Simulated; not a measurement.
# Calculated records

## Lattice dynamics of ZrIr (Pm-3m)

Symmetry: Pm-3m, No. 221, cubic system. Conventional cell: a = 3.267 Å, b = 3.267 Å, c = 3.267 Å, α = 90.00°, β = 90.00°, γ = 90.00°. Zr has 8 Ir at 2.83 Å nearest. Ir has 8 Zr at 2.83 Å nearest. Farther neighbours are not listed.

| Item | Value |
| --- | --- |
| method | DFT PBEsol, scalar-relativistic, plane waves, PAW; PAW set soft_1 |
| program | unnamed code |
| settings of one run | cutoff 420 eV, 12×12×12 k-mesh, 4×4×4 q-mesh, Methfessel-Paxton occupations, smearing width 0.2 eV, PAW set soft 1 |
| cost | 4 runs, 4.4 min in all on 4 threads of Arm Neoverse V2, shared host (the runs of this entry) |
| notes | The program’s warnings: vibrations at or below zero. With no gap, or one that is small against the smearing, the frequencies hang on the k mesh and the smearing, most of all near Kohn anomalies. The phonon runs are without spin polarisation, although the cell has an odd electron count. Spin-orbit coupling is left out, which can matter for the heavy elements here. The PAW files were made for PBE and serve the other functionals too. These are harmonic frequencies at zero temperature: anharmonic shifts, linewidths and thermal expansion are left out. |
| space group after relaxation (within 0.01 Å) | Pm-3m |
| volume per atom | 17.4 Å³ |
| electronic character | no gap on this mesh |
| highest optical mode at the zone centre (no LO-TO term) | 159 cm⁻¹ |
| lowest optical zone-centre mode | 159 cm⁻¹ |
| lowest mode on the q mesh (acoustic modes at Γ apart) | -65.9 cm⁻¹ |
| highest frequency on the path or at a solved wavevector | 229 cm⁻¹ |
| imaginary modes on the 4×4×4 q mesh | yes |

Modes are clearly imaginary (beyond 10i cm⁻¹) at 6 of the 10 irreducible wavevectors, most at q = (0.25, 0.25, 0.25) (65.9i cm⁻¹), so this structure is not a minimum of the energy. The optical modes at Γ form one degenerate level at 159 cm⁻¹.

[Hosts, paths, dates, database ids (printed as entryN), source tags and the programs' standing remarks are cut or masked in the printed files.]
